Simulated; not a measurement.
# The GaP/InP superlattice along [001]: levels across the interface, part 4 of 4

Aim: core levels and layer-resolved states across the GaP/InP superlattice along [001]. Spin–orbit coupling is left out of the bands throughout.

DFT, LDA, plane-wave PAW, scalar-relativistic; PAW set soft_1.

So far, gap on the k-mesh (eV): step 3 (layer-resolved bands, DOS and potential) 0.923.

### 5. An end member: InP

System of this step: InP. The structure is tetragonal, space group I-4m2 (No. 119). Conventional cell: a = 3.999 Å, b = 3.999 Å, c = 6.087 Å, α = 90.00°, β = 90.00°, γ = 90.00°. Nearest to In lie 4 P at 2.51 Å. Nearest to P lie 4 In at 2.51 Å. Farther neighbours are not listed.

The pure end member fixes one end of the scale.

Input file input.yaml:

```yaml
crystal:
  lattice:
    - [3.9992191777, 0.0, 0.0]
    - [0.0, 3.9992191777, 0.0]
    - [0.0, 0.0, 6.086775]
  atoms:
    - { symbol: In, position: [0.0, 0.0, 0.0] }
    - { symbol: P, position: [0.5, 0.0, 0.25] }
    - { symbol: In, position: [0.5, 0.5, 0.5] }
    - { symbol: P, position: [0.0, 0.5, 0.75] }
kpoints:
  mp_grid: { grid: [8, 8, 6] }
scf:
  occupations: { method: fermi_dirac, width: 0.02 }
  n_extra_bands: 8
hamiltonian:
  xc: lda
  pseudopotentials: { kind: paw, paw: { folder: soft_1 }, xc_functional: pbe }
output:
  forces: true
  stress: true
  write_potential: true
  volumetric_format: []
  dos:
    projected: true
    de: 0.05
    e_range: [-30, 12]
    nscf_kmesh: { grid: [12, 12, 8] }
```

Run with:

```
$ dft run input.yaml --threads 4 --pin off --max-ram 11264MiB --backend cpu --events-out ev --progress --plain --runs-dir out
```

Numbers of over 12 decimals in the logs are rounded to 6 here.

The log of the run:

```text
[...]
Crystal: 4 atoms, lattice volume = 97.350 Å³
Basis set: ecut = 420 eV, 1901 PW (Γ)
Bands: 26, of which v1, the nominal top of the filled ones, is band 18 counted from 1 (17 counted from 0)
Symmetry: 16 space group operations
[...]
k-points: 60 of 384 (time reversal used)
[...]
SCF iter   1: F=—  HF=-12367.683177 eV  |F-HF|=—  |Δ(HF+E_count)|=         —  Δρ=3.37e-2  dr2=1.63e0  ethr=3.10e-3  ⟨swp⟩=7.9  Hψ=8966  notcnv=0
[...]
SCF iter   7: F=-12367.148905 eV  HF=-12367.148905 eV  |F-HF|=6.33e-9  |Δ(HF+E_count)|=   2.08e-7  Δρ=3.24e-6  dr2=9.00e-9  ethr=2.78e-10  ⟨swp⟩=17.8  Hψ=12770  notcnv=0
SCF 1 converged in 7 iterations: F = -12367.148905 eV  dr2 = 9.00e-9
[...]
SCF converged after 7 iterations
Free energy (F): -12367.148905 eV
[...]
Internal energy: -12367.148905 eV  (E = F + TS)
E sigma→0 (E₀):  -12367.148905 eV
Entropy (-TS):   -0.000000 eV (-0.000 meV/atom)
Fermi energy:    7.600303 eV
[...]
--- Stress (GPa, compression-positive) ---
        2.272316       0.000000      -0.000000
        0.000000       2.272316      -0.000000
       -0.000000      -0.000000      -1.451560
  P = ⅓ Tr σ = 1.0310 GPa (10.310 kbar)
--- Band table (eV; the first three rows and the last of 60) ---
  k-point 0: bands = [... 14 lower, 5.0416, 6.9339, 7.3410, 7.3410, 7.8412, 9.0601, 9.7754, 11.1595, ... 4 higher]
  k-point 1: bands = [... 14 lower, 5.1462, 6.0113, 7.0801, 7.0801, 8.7220, 9.1381, 9.8903, 10.9823, ... 4 higher]
  k-point 2: bands = [... 14 lower, 5.4515, 5.4515, 6.5164, 6.5164, 9.3821, 9.7603, 10.1684, 10.3967, ... 4 higher]
  k-point 59: bands = [... 14 lower, 4.0693, 4.0693, 4.0964, 4.0964, 11.0937, 11.0937, 11.1820, 11.1820, ... 4 higher]
```

The job ended after 7.2 s (4 threads of AMD EPYC 7R13 (Zen 3), shared host; peak memory 0.56 GiB; 28 s of CPU time).

This step gave:

| Property | Result |
| --- | --- |
| free energy | -12367.1489 eV |
| Fermi energy | 7.600 eV |
| pressure | 1.031 GPa |
| gap on the k-mesh | 0.5003 eV |
| share of occupied states in no projected shell | 0.0025 of the occupied states in the window |

Simulated valence spectra by photon energy, shown to 13 eV, since a deeper line would dwarf them at some energies; the 100 % can be that line's tail at the edge; this run's widths, added to any smearing of the DOS itself: Gaussian 0.2 eV, Lorentzian 0.05 eV plus 0.08 an eV of depth. The intensity by binding energy, zero at the valence-band maximum; values in % of the maximum within 13 eV:

| binding energy (eV) | 21.2 eV | 100 eV | 1486.7 eV | 5414.7 eV | 8047.8 eV |
| --- | --- | --- | --- | --- | --- |
| -1.0 | 1.21 | 2.08 | 1.12 | 1.40 | 1.66 |
| -0.5 | 1.82 | 2.71 | 1.26 | 1.62 | 1.95 |
| 0.0 | 5.13 | 6.12 | 1.75 | 2.24 | 2.73 |
| 0.5 | 29.4 | 30.3 | 4.81 | 6.28 | 7.88 |
| 1.0 | 66.1 | 63.7 | 9.44 | 13.7 | 18.0 |
| 1.5 | 89.9 | 83.0 | 12.6 | 19.9 | 26.9 |
| 2.0 | 99.7 | 89.2 | 14.3 | 25.0 | 34.7 |
| 2.5 | 94.1 | 82.2 | 14.2 | 26.7 | 38.0 |
| 3.0 | 75.7 | 65.7 | 12.7 | 25.5 | 37.2 |
| 3.5 | 54.8 | 48.4 | 10.5 | 21.8 | 32.1 |
| 4.0 | 20.2 | 23.7 | 7.05 | 15.8 | 24.3 |
| 4.5 | 17.9 | 24.4 | 7.97 | 19.4 | 30.9 |
| 5.0 | 23.0 | 31.6 | 10.3 | 27.7 | 45.3 |
| 5.5 | 35.6 | 47.5 | 15.0 | 45.0 | 76.2 |
| 6.0 | 35.0 | 46.8 | 15.1 | 46.6 | 79.6 |
| 6.5 | 10.0 | 16.3 | 7.12 | 16.2 | 25.5 |
| 7.0 | 4.26 | 9.71 | 5.77 | 9.65 | 13.4 |
| 7.5 | 3.02 | 9.08 | 6.21 | 9.20 | 11.9 |
| 8.0 | 3.05 | 10.5 | 7.46 | 10.9 | 13.8 |
| 8.5 | 4.36 | 14.6 | 10.1 | 15.5 | 19.9 |
| 9.0 | 9.46 | 27.0 | 16.9 | 29.3 | 39.1 |
| 9.5 | 19.9 | 51.4 | 29.8 | 57.0 | 78.4 |
| 10.0 | 20.8 | 55.7 | 33.2 | 63.7 | 88.5 |
| 10.5 | 14.8 | 46.1 | 29.9 | 53.6 | 73.3 |
| 11.0 | 8.93 | 39.5 | 28.8 | 45.6 | 59.9 |
| 11.5 | - | 38.0 | 31.5 | 42.2 | 51.4 |
| 12.0 | - | 42.8 | 39.7 | 44.8 | 49.3 |
| 12.5 | - | 60.1 | 58.9 | 60.8 | 62.5 |

From the valence-band maximum. Table of planar mean, electrostatic potential by z:

z (Å), planar mean, electrostatic potential (eV) and a bar from the least value:
```
     0.00      -5.03 
     0.14      -4.92 #
     0.27      -4.58 #####
     0.54      -3.40 ###################
     0.68      -2.76 ##########################
     0.81      -2.43 ##############################
     0.95      -2.59 ############################
     1.08      -3.12 ######################
     1.35      -4.11 ###########
     1.49      -4.28 #########
     1.62      -4.22 #########
     1.76      -3.93 #############
     1.89      -3.43 ###################
     2.03      -2.83 #########################
     2.30      -2.54 #############################
     2.43      -3.06 #######################
     2.57      -3.73 ###############
     2.71      -4.33 ########
     2.84      -4.77 ###
     3.11      -5.00 
     3.25      -4.77 ###
     3.38      -4.33 ########
     3.52      -3.73 ###############
     3.65      -3.06 #######################
     3.92      -2.45 ##############################
     4.06      -2.83 #########################
     4.19      -3.43 ###################
     4.33      -3.93 #############
     4.46      -4.22 #########
     4.60      -4.28 #########
     4.87      -3.71 ###############
     5.00      -3.12 ######################
     5.14      -2.59 ############################
     5.28      -2.43 ##############################
     5.41      -2.76 ##########################
     5.68      -4.05 ###########
     5.82      -4.58 #####
     5.95      -4.92 #
```

Recipe: projected DOS times atomic cross section and asymmetry factor (unpolarised light, 90° from the beam), occupied states only, Fermi edge at 300 K, a Lorentzian width of 0.05 eV growing by 0.08 eV per eV of binding energy, and a resolution of 0.2 eV. Curves are cut 10 eV under the photon energy, above any shell that the free atom's threshold puts out of reach, or at the lower edge of the window: 11.2 eV at 21.2 eV, 16.1 eV at 100 eV, 16.1 eV at 1486.7 eV, 16.1 eV at 5414.7 eV and 16.1 eV at 8047.8 eV. Matrix elements of the solid and inelastic losses aren't modelled, nor non-dipole terms, which matter above 3 keV.

Share of each shell in the spectrum's area (%), by photon energy:

```
shell  21.2 eV  100 eV  1486.7 eV  5414.7 eV  8047.8 eV
In 5s      0.2     1.5        1.8        7.9       13.3
In 5p     28.4     0.5        1.3        3.8        5.0
In 4d      0.0    71.2       91.7       79.7       71.0
 P 3s      4.3     7.4        3.5        7.6        9.8
 P 3p     67.0    19.5        1.7        1.0        0.9
```

### 6. Results

In words: No offset is given: the bulk runs kept a spacing along [001] that differs by 1.6 % from that of the relaxed layers, so they aren't the layers' strain state. A full set of core levels wasn't obtained in this session. At 21.2 eV the valence spectrum has its highest listed peaks within 10.8 eV at 1.6 eV (P 3p), 2.2 eV (P 3p), 5.8 eV (P 3p) and 9.8 eV (mixed, In 5p leading). At 1486.7 eV the valence spectrum has its highest listed peaks within 13 eV at 2.2 eV (mixed, P 3p leading), 2.4 eV (mixed, P 3p leading), 5.8 eV (mixed, In 5s leading), 6.3 eV (mixed, Ga 4s leading) and 9.9 eV (P 3s), and the deeper In 4d line at 14.2 eV is higher still (without the spin–orbit splitting that a measurement shows). The shell named is the one with most of the intensity, cross sections included, not always the one with most states there. Semilocal functionals put filled localised shells such as Ga 3d too near the top of the filled states. Spin–orbit coupling is left out, which matters for the heavy atoms here.

[Logs are printed without paths, hosts, clocks, repeated set-up lines and the standing remarks that a program may print on its own settings, such as how far it seeks lower states.]

[Hosts, paths, dates, database ids (printed as entryN), source tags and the programs' standing remarks are cut or masked in the printed files.]

[Maps of the electrostatic potential energy from the program leave out the sawtooth potential of an applied field or a dipole correction, so their vacuum need not be flat; work functions include it.]
